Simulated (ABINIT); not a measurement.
## Beyond one shot: LiHF2 (C2/m)

Wanted: G0W0 and self-consistent gaps of LiHF2 (C2/m), with the cost of the cycles.

Calculated with ABINIT 10.8.3; PBEsol and many-body steps on it, plane waves.

Most raw output is cut from this account.

## (1) The structure

The structure is monoclinic, space group C2/m (No. 12). The conventional cell has a = 5.095 Å, b = 3.070 Å, c = 4.903 Å, α = 90.00°, β = 121.02°, γ = 90.00°. Nearest to Li lie 6 F at 2.00 to 2.04 Å. H has 2 F at 1.14 Å nearest. F has 1 H at 1.14 Å and 3 Li at 2.00 to 2.04 Å nearest. Farther neighbours and most contacts between anions are not listed.

The cell and positions are those that the Materials Project relaxed with its own functionals (PBE, PBE+U or r2SCAN), kept fixed.

## (2) Empty states on the mesh, 4×4×2 mesh, 26 bands

This step: ABINIT 10.8.3; DFT, PBEsol, plane waves, norm-conserving pseudopotentials.

The sums over transitions need many empty states on a uniform mesh; this step solves for them.

The input, run.abi:

```
acell 3*1.0 Angstrom
rprim 
  2.547496000000 -1.534899000000 0.000000000000
  2.547496000000 1.534899000000 0.000000000000
  -2.526944000000 -0.000000000000 4.201520000000
ntypat 3
znucl 3 1 9
natom 4
typat 1 2 3 3
xred 
  0.000000000000 0.000000000000 0.000000000000
  0.000000000000 0.000000000000 0.500000000000
  0.209803000000 0.209803000000 0.750702000000
  0.790197000000 0.790197000000 0.249298000000
pp_dirpath "pseudos"
pseudos "Li.upf, H.upf, F.upf"
ecut 36
ngkpt 4 4 2
nshiftk 1
shiftk 0 0 0
kptopt 1
chksymbreak 0
iscf -2
irdden 1
istwfk *1
nband 26
nbdbuf 4
tolwfr 1e-09
nstep 60
prtvol 0
indata_prefix "in"
outdata_prefix "out"
tmpdata_prefix "tmp"
```

Run with:

```
$ OMP_NUM_THREADS=1 mpirun -n 4 abinit run.abi > log
```

Wall time 4.5 s (4 MPI ranks of Arm Neoverse V1, shared host); peak memory 0.25 GiB.

This step gave:

```yaml
gap: 8.408 eV
k_of_the_valence_top: 0, 0, 0.5
k_of_the_conduction_bottom: 0, 0, 0
least_direct_gap: 8.531 eV
k_points_computed: 14
lowest_point_of_the_top_converged_band_above_the_valence_top: 28.53 eV
```

On this mesh the gap is 8.408 eV.

The density comes from a self-consistent run that is not shown.

## (3) Screening, 4×4×2 mesh, 22 bands, screening to 87.1 eV

The RPA dielectric matrix is built and inverted for each q.

This step: RPA screening on PBEsol, plane waves, norm-conserving pseudopotentials.

Changes to run.abi since step 2:

```diff
@@ -22,10 +22,11 @@
 chksymbreak 0
-iscf -2
-irdden 1
 istwfk *1
-nband 26
-nbdbuf 4
-tolwfr 1e-09
-nstep 60
-prtvol 0
+occopt 1
+irdwfk 1
+optdriver 3
+nband 22
+ecuteps 3.2
+inclvkb 2
+awtr 1
+symchi 1
 indata_prefix "in"
```

Elapsed: 4.5 s, on 4 MPI ranks; peak memory 0.4 GiB.

Numbers from this step:

```
ε∞ with local fields, on this mesh, along the program's q direction : 2.026
the same without local fields                                       : 2.101
plasma frequency                                                    : 27.48 eV
plane waves in the screening matrix                                 : 63
```

Local fields lower ε∞ by 4 %. On a Γ-centred mesh this coarse the value itself is usually too large, while a short band sum pulls it down.

## (4) G0W0

The self-energy is evaluated for the states that the input lists, and the levels follow from it, in one-shot runs by the linearised quasiparticle equation.

This step: G0W0 on PBEsol, plane waves, norm-conserving pseudopotentials.

Changes to run.abi since step 3:

```diff
@@ -25,8 +25,17 @@
 irdwfk 1
-optdriver 3
+optdriver 4
 nband 22
+gwcalctyp 0
+ecutsigx 36
+symsigma 1
+nkptgw 2
+kptgw 
+  0.0000000000 0.0000000000 0.5000000000
+  0.0000000000 0.0000000000 0.0000000000
+bdgw 
+  8 11
+  8 11
 ecuteps 3.2
-inclvkb 2
-awtr 1
-symchi 1
+irdscr 1
+ppmodel 1
 indata_prefix "in"
```

The job ended after 2.6 s (4 MPI ranks; peak memory 0.11 GiB; 10 s of CPU time).

Numbers from this step:

- G0W0 gap on the points computed: 12.98 eV
- starting gap on the mesh: 8.408 eV
- k of the valence top: 0, 0, 0
- k of the conduction bottom: 0, 0, 0
- Z at the valence top: 0.838
- Z at the conduction bottom: 0.901
- least direct G0W0 gap on the computed points: 12.98 eV

The gap on the mesh goes from 8.41 eV to 12.98 eV, a correction of +4.57 eV.

## (5) QSGW, cycle 1

This step: QSGW on PBEsol, plane waves, norm-conserving pseudopotentials.

Changes to run.abi since step 4:

```diff
@@ -27,12 +27,36 @@
 nband 22
-gwcalctyp 0
+gwcalctyp 28
 ecutsigx 36
-symsigma 1
-nkptgw 2
+symsigma 0
+nkptgw 14
 kptgw 
+  0.0000000000 0.0000000000 0.0000000000
+  0.2500000000 0.0000000000 0.0000000000
+  0.5000000000 0.0000000000 0.0000000000
+  0.2500000000 0.2500000000 0.0000000000
+  0.5000000000 0.2500000000 0.0000000000
+  -0.2500000000 0.2500000000 0.0000000000
+  0.5000000000 0.5000000000 0.0000000000
   0.0000000000 0.0000000000 0.5000000000
-  0.0000000000 0.0000000000 0.0000000000
+  0.2500000000 0.0000000000 0.5000000000
+  0.5000000000 0.0000000000 0.5000000000
+  0.2500000000 0.2500000000 0.5000000000
+  0.5000000000 0.2500000000 0.5000000000
+  -0.2500000000 0.2500000000 0.5000000000
+  0.5000000000 0.5000000000 0.5000000000
 bdgw 
-  8 11
-  8 11
+  1 15
+  1 15
+  1 15
+  1 15
+  1 15
+  1 15
+  1 15
+  1 15
+  1 15
+  1 15
+  1 15
+  1 15
+  1 15
+  1 15
 ecuteps 3.2
```

Run time: 18 s. Hardware: 4 MPI ranks; peak memory 0.93 GiB; 72 s of CPU time.

Numbers from this step:

| Quantity | Value |
| --- | --- |
| quasiparticle gap on the mesh | 13.59 eV |
| gap of the density functional on the mesh | 8.408 eV |
| k of the valence top | 0, 0, 0 |
| k of the conduction bottom | 0, 0, 0 |
| Z at the valence top | 1 |
| Z at the conduction bottom | 1 |
| least direct quasiparticle gap on the computed points | 13.59 eV |

Against G0W0 in ABINIT (4×4×2 mesh, 22 bands, screening to 87.1 eV, Godby-Needs plasmon pole), the gap moves by +0.614 eV.

## (6) Screening, 4×4×2 mesh, 22 bands, screening to 87.1 eV

This step: RPA screening on PBEsol, plane waves, norm-conserving pseudopotentials.

The input, run.abi:

```
acell 3*1.0 Angstrom
rprim 
  2.547496000000 -1.534899000000 0.000000000000
  2.547496000000 1.534899000000 0.000000000000
  -2.526944000000 -0.000000000000 4.201520000000
ntypat 3
znucl 3 1 9
natom 4
typat 1 2 3 3
xred 
  0.000000000000 0.000000000000 0.000000000000
  0.000000000000 0.000000000000 0.500000000000
  0.209803000000 0.209803000000 0.750702000000
  0.790197000000 0.790197000000 0.249298000000
pp_dirpath "pseudos"
pseudos "Li.upf, H.upf, F.upf"
ecut 36
ngkpt 4 4 2
nshiftk 1
shiftk 0 0 0
kptopt 1
chksymbreak 0
istwfk *1
occopt 1
irdwfk 1
optdriver 3
nband 22
ecuteps 3.2
inclvkb 2
awtr 1
symchi 1
gwcalctyp 28
mbpt_sciss 5.762 eV
nqptdm 1
qptdm 
  0 0 0
indata_prefix "in"
outdata_prefix "out"
tmpdata_prefix "tmp"
```

Run time: 2.8 s. Hardware: 4 MPI ranks; peak memory 0.11 GiB; 11 s of CPU time.

Numbers from this step:

- ε∞ with local fields, on this mesh, along the program's q direction: 1.761
- the same without local fields: 1.806
- plasma frequency: 27.48 eV
- plane waves in the screening matrix: 63

This screening uses the functional's bands under a rigid shift, the mean opening of the cycle before.

## (7) Screening, 4×4×2 mesh, 22 bands, screening to 87.1 eV

This step: RPA screening on PBEsol from quasiparticle energies and orbitals, plane waves, norm-conserving pseudopotentials.

Changes to run.abi since step 6:

```diff
@@ -31,7 +31,19 @@
 symchi 1
+irdqps 1
 gwcalctyp 28
-mbpt_sciss 5.762 eV
-nqptdm 1
+nqptdm 13
 qptdm 
-  0 0 0
+  0.2500000000 0.0000000000 0.0000000000
+  0.5000000000 0.0000000000 0.0000000000
+  0.2500000000 0.2500000000 0.0000000000
+  0.5000000000 0.2500000000 0.0000000000
+  -0.2500000000 0.2500000000 0.0000000000
+  0.5000000000 0.5000000000 0.0000000000
+  0.0000000000 0.0000000000 0.5000000000
+  0.2500000000 0.0000000000 0.5000000000
+  0.5000000000 0.0000000000 0.5000000000
+  0.2500000000 0.2500000000 0.5000000000
+  0.5000000000 0.2500000000 0.5000000000
+  -0.2500000000 0.2500000000 0.5000000000
+  0.5000000000 0.5000000000 0.5000000000
 indata_prefix "in"
```

The input, mrgscr.stdin:

```
2
merged
q0_SCR
out_SCR
1
```

Run with:

```
$ OMP_NUM_THREADS=1 mpirun -n 4 abinit run.abi > log; mrgscr < mrgscr.stdin
```

It took 4.1 s on 4 MPI ranks; peak memory 0.38 GiB.

Numbers from this step:

| Quantity | Value |
| --- | --- |
| plasma frequency | 27.48 eV |
| plane waves in the screening matrix | 63 |

This screening reads the quasiparticle levels of the cycle before.

## (8) QSGW, cycle 2

The corrected levels of the last cycle go back in.

This step: QSGW on PBEsol, plane waves, norm-conserving pseudopotentials.

Changes to run.abi since step 7:

```diff
@@ -25,12 +25,10 @@
 irdwfk 1
-optdriver 3
+optdriver 4
 nband 22
-ecuteps 3.2
-inclvkb 2
-awtr 1
-symchi 1
-irdqps 1
 gwcalctyp 28
-nqptdm 13
-qptdm 
+ecutsigx 36
+symsigma 0
+nkptgw 14
+kptgw 
+  0.0000000000 0.0000000000 0.0000000000
   0.2500000000 0.0000000000 0.0000000000
@@ -48,2 +46,21 @@
   0.5000000000 0.5000000000 0.5000000000
+bdgw 
+  1 15
+  1 15
+  1 15
+  1 15
+  1 15
+  1 15
+  1 15
+  1 15
+  1 15
+  1 15
+  1 15
+  1 15
+  1 15
+  1 15
+ecuteps 3.2
+irdscr 1
+ppmodel 1
+irdqps 1
 indata_prefix "in"
```

Run with:

```
$ OMP_NUM_THREADS=1 mpirun -n 4 abinit run.abi > log
```

It took 18 s on 4 MPI ranks; peak memory 0.93 GiB; 73 s of CPU time.

This step gave:

- quasiparticle gap on the mesh: 14.46 eV
- gap of the density functional on the mesh: 8.408 eV
- k of the valence top: 0, 0, 0
- k of the conduction bottom: 0, 0, 0
- least direct quasiparticle gap on the computed points: 14.46 eV

Against the cycle before, the gap moves by +0.874 eV.

## (9) Screening, 4×4×2 mesh, 22 bands, screening to 87.1 eV

This step: RPA screening on PBEsol, plane waves, norm-conserving pseudopotentials.

The input, run.abi:

```
acell 3*1.0 Angstrom
rprim 
  2.547496000000 -1.534899000000 0.000000000000
  2.547496000000 1.534899000000 0.000000000000
  -2.526944000000 -0.000000000000 4.201520000000
ntypat 3
znucl 3 1 9
natom 4
typat 1 2 3 3
xred 
  0.000000000000 0.000000000000 0.000000000000
  0.000000000000 0.000000000000 0.500000000000
  0.209803000000 0.209803000000 0.750702000000
  0.790197000000 0.790197000000 0.249298000000
pp_dirpath "pseudos"
pseudos "Li.upf, H.upf, F.upf"
ecut 36
ngkpt 4 4 2
nshiftk 1
shiftk 0 0 0
kptopt 1
chksymbreak 0
istwfk *1
occopt 1
irdwfk 1
optdriver 3
nband 22
ecuteps 3.2
inclvkb 2
awtr 1
symchi 1
gwcalctyp 28
mbpt_sciss 6.665 eV
nqptdm 1
qptdm 
  0 0 0
indata_prefix "in"
outdata_prefix "out"
tmpdata_prefix "tmp"
```

Run time: 2.8 s. Hardware: 4 MPI ranks; peak memory 0.11 GiB; 11 s of CPU time.

This step gave:

| Item | Value |
| --- | --- |
| ε∞ with local fields, on this mesh, along the program's q direction | 1.732 |
| the same without local fields | 1.774 |
| plasma frequency | 27.48 eV |
| plane waves in the screening matrix | 63 |

This screening uses the functional's bands under a rigid shift, the mean opening of the cycle before.

## (10) Screening, 4×4×2 mesh, 22 bands, screening to 87.1 eV

This step: RPA screening on PBEsol from quasiparticle energies and orbitals, plane waves, norm-conserving pseudopotentials.

Changes to run.abi since step 9:

```diff
@@ -31,7 +31,19 @@
 symchi 1
+irdqps 1
 gwcalctyp 28
-mbpt_sciss 6.665 eV
-nqptdm 1
+nqptdm 13
 qptdm 
-  0 0 0
+  0.2500000000 0.0000000000 0.0000000000
+  0.5000000000 0.0000000000 0.0000000000
+  0.2500000000 0.2500000000 0.0000000000
+  0.5000000000 0.2500000000 0.0000000000
+  -0.2500000000 0.2500000000 0.0000000000
+  0.5000000000 0.5000000000 0.0000000000
+  0.0000000000 0.0000000000 0.5000000000
+  0.2500000000 0.0000000000 0.5000000000
+  0.5000000000 0.0000000000 0.5000000000
+  0.2500000000 0.2500000000 0.5000000000
+  0.5000000000 0.2500000000 0.5000000000
+  -0.2500000000 0.2500000000 0.5000000000
+  0.5000000000 0.5000000000 0.5000000000
 indata_prefix "in"
```

mrgscr.stdin is that of step 7.

Run with:

```
$ OMP_NUM_THREADS=1 mpirun -n 4 abinit run.abi > log; mrgscr < mrgscr.stdin
```

It took 4 s on 4 MPI ranks; peak memory 0.38 GiB; 16 s of CPU time.

Numbers from this step:

| Item | Value |
| --- | --- |
| plasma frequency | 27.48 eV |
| plane waves in the screening matrix | 63 |

This screening reads the quasiparticle levels of the cycle before.

## (11) QSGW, cycle 3

This step: QSGW on PBEsol, plane waves, norm-conserving pseudopotentials.

Changes to run.abi since step 10:

```diff
@@ -25,12 +25,10 @@
 irdwfk 1
-optdriver 3
+optdriver 4
 nband 22
-ecuteps 3.2
-inclvkb 2
-awtr 1
-symchi 1
-irdqps 1
 gwcalctyp 28
-nqptdm 13
-qptdm 
+ecutsigx 36
+symsigma 0
+nkptgw 14
+kptgw 
+  0.0000000000 0.0000000000 0.0000000000
   0.2500000000 0.0000000000 0.0000000000
@@ -48,2 +46,21 @@
   0.5000000000 0.5000000000 0.5000000000
+bdgw 
+  1 15
+  1 15
+  1 15
+  1 15
+  1 15
+  1 15
+  1 15
+  1 15
+  1 15
+  1 15
+  1 15
+  1 15
+  1 15
+  1 15
+ecuteps 3.2
+irdscr 1
+ppmodel 1
+irdqps 1
 indata_prefix "in"
```

Run with:

```
$ OMP_NUM_THREADS=1 mpirun -n 4 abinit run.abi > log
```

The job ended after 18 s (4 MPI ranks; peak memory 0.93 GiB; 72 s of CPU time).

Numbers from this step:

* quasiparticle gap on the mesh: 14.51 eV
* gap of the density functional on the mesh: 8.408 eV
* k of the valence top: 0, 0, 0
* k of the conduction bottom: 0, 0, 0
* least direct quasiparticle gap on the computed points: 14.51 eV

Against the cycle before, the gap moves by +0.049 eV.

## (12) Screening, 4×4×2 mesh, 22 bands, screening to 87.1 eV

This step: RPA screening on PBEsol, plane waves, norm-conserving pseudopotentials.

The input, run.abi:

```
acell 3*1.0 Angstrom
rprim 
  2.547496000000 -1.534899000000 0.000000000000
  2.547496000000 1.534899000000 0.000000000000
  -2.526944000000 -0.000000000000 4.201520000000
ntypat 3
znucl 3 1 9
natom 4
typat 1 2 3 3
xred 
  0.000000000000 0.000000000000 0.000000000000
  0.000000000000 0.000000000000 0.500000000000
  0.209803000000 0.209803000000 0.750702000000
  0.790197000000 0.790197000000 0.249298000000
pp_dirpath "pseudos"
pseudos "Li.upf, H.upf, F.upf"
ecut 36
ngkpt 4 4 2
nshiftk 1
shiftk 0 0 0
kptopt 1
chksymbreak 0
istwfk *1
occopt 1
irdwfk 1
optdriver 3
nband 22
ecuteps 3.2
inclvkb 2
awtr 1
symchi 1
gwcalctyp 28
mbpt_sciss 6.722 eV
nqptdm 1
qptdm 
  0 0 0
indata_prefix "in"
outdata_prefix "out"
tmpdata_prefix "tmp"
```

Run time: 2.8 s. Hardware: 4 MPI ranks; peak memory 0.11 GiB; 11 s of CPU time.

Numbers from this step:

| Property | Result |
| --- | --- |
| ε∞ with local fields, on this mesh, along the program's q direction | 1.730 |
| the same without local fields | 1.772 |
| plasma frequency | 27.48 eV |
| plane waves in the screening matrix | 63 |

This screening uses the functional's bands under a rigid shift, the mean opening of the cycle before.

## (13) Screening, 4×4×2 mesh, 22 bands, screening to 87.1 eV

This step: RPA screening on PBEsol from quasiparticle energies and orbitals, plane waves, norm-conserving pseudopotentials.

Changes to run.abi since step 12:

```diff
@@ -31,7 +31,19 @@
 symchi 1
+irdqps 1
 gwcalctyp 28
-mbpt_sciss 6.722 eV
-nqptdm 1
+nqptdm 13
 qptdm 
-  0 0 0
+  0.2500000000 0.0000000000 0.0000000000
+  0.5000000000 0.0000000000 0.0000000000
+  0.2500000000 0.2500000000 0.0000000000
+  0.5000000000 0.2500000000 0.0000000000
+  -0.2500000000 0.2500000000 0.0000000000
+  0.5000000000 0.5000000000 0.0000000000
+  0.0000000000 0.0000000000 0.5000000000
+  0.2500000000 0.0000000000 0.5000000000
+  0.5000000000 0.0000000000 0.5000000000
+  0.2500000000 0.2500000000 0.5000000000
+  0.5000000000 0.2500000000 0.5000000000
+  -0.2500000000 0.2500000000 0.5000000000
+  0.5000000000 0.5000000000 0.5000000000
 indata_prefix "in"
```

mrgscr.stdin is that of step 10.

Run with:

```
$ OMP_NUM_THREADS=1 mpirun -n 4 abinit run.abi > log; mrgscr < mrgscr.stdin
```

Elapsed: 4 s, on 4 MPI ranks; peak memory 0.38 GiB.

Numbers from this step:

| Item | Value |
| --- | --- |
| plasma frequency | 27.48 eV |
| plane waves in the screening matrix | 63 |

This screening reads the quasiparticle levels of the cycle before.

(Part 1 of 2 ends here.)

[Paths, hosts, dates, memory and timing lines, banners, echoed tables and standing remarks are left out of the program output.]

[Logs are printed without paths, hosts, clocks, repeated set-up lines and the standing remarks that a program may print on its own settings, such as how far it seeks lower states.]

[Runs of the session that timed out or met a known fault of the program may be left out.]

[Hosts, paths, dates, database ids (printed as entryN), source tags and the programs' standing remarks are cut or masked in the printed files.]

[G0W0 gaps are taken among the corrected bands and points alone; a level outside them can change the order at an edge.]

[Where the unnamed code stands beside ABINIT at settings called matched, ABINIT's density can come from a denser mesh and the files from another edition; pairs whose starting gaps differed by over 0.03 eV were left out, so agreement reads better than it is.]
